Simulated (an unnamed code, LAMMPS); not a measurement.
# Settings and their price: aqueous Ca2+ and TFSI-, 2.5 mol of salt per kg of water at 280 K (97 atoms)

Density of this cell: 1.50 g/cm³. The cell holds 97 atoms: 2 N, 4 S, 30 O, 4 C, 12 F, 44 H and 1 Ca. Its edges and angles: a = 10.338 Å, b = 10.338 Å, c = 10.338 Å, α = 90.0°, β = 90.0°, γ = 90.0°. 22 H2O, 1 Ca2+, 2 TFSI- placed at random, at 1.5 g/cm³; overlaps pushed apart, then 10 ps at 420 K with divalent ions of Li, Roberts, Chakravorty and Merz (J. Chem. Theory Comput. 9, 2733 (2013)); MMFF94 bonds, angles, torsions, charges and radii (Halgren, J. Comput. Chem. 17, 490 (1996)) in harmonic and 12-6 forms; SPC/E water (Berendsen, Grigera and Straatsma, J. Phys. Chem. 91, 6269 (1987)). Snapshot after 20 ps at 280 K and fixed volume.

Geometry: as built.

Reference run: Kohn-Sham DFT, PBE+D3(BJ), PAW (set soft_2), plane waves (unnamed code), cutoff 420 eV, Γ point, fixed occupations.

| Quantity | Value |
| --- | --- |
| r.m.s. force component | 0.8419 eV/Å |
| pressure | -1.52 GPa |
| gap (highest filled to lowest empty level) | 4.007 eV |
| SCF cycles | 10 |
| time | 15 s on 4 threads of Arm Neoverse V1, shared host |

Variants, in no order:
A. functional PBE0+D3(BJ)
B. support functions low
C. JTH PAW set (1500 eV)

**Question.** Rank the variants by how far their forces lie from the reference's, least first.

B, C, A.

```
                  variant  Δ force, r.m.s. (meV/Å)  share of r.m.s. force (%)
 B. support functions low                     10.5                       1.24
 C. JTH PAW set (1500 eV)                     39.6                       4.71
A. functional PBE0+D3(BJ)                      442                       52.5
```

[Logs are printed without paths, hosts, clocks, repeated set-up lines and the standing remarks that a program may print on its own settings, such as how far it seeks lower states.]

[Hosts, paths, dates, database ids (printed as entryN), source tags and the programs' standing remarks are cut or masked in the printed files.]

[The MMFF94 radii named for the starting cell were scaled by 0.96; in molecules described by MMFF94, hydrogen bound to N, O or S took a small fixed 12-6 site in their place.]
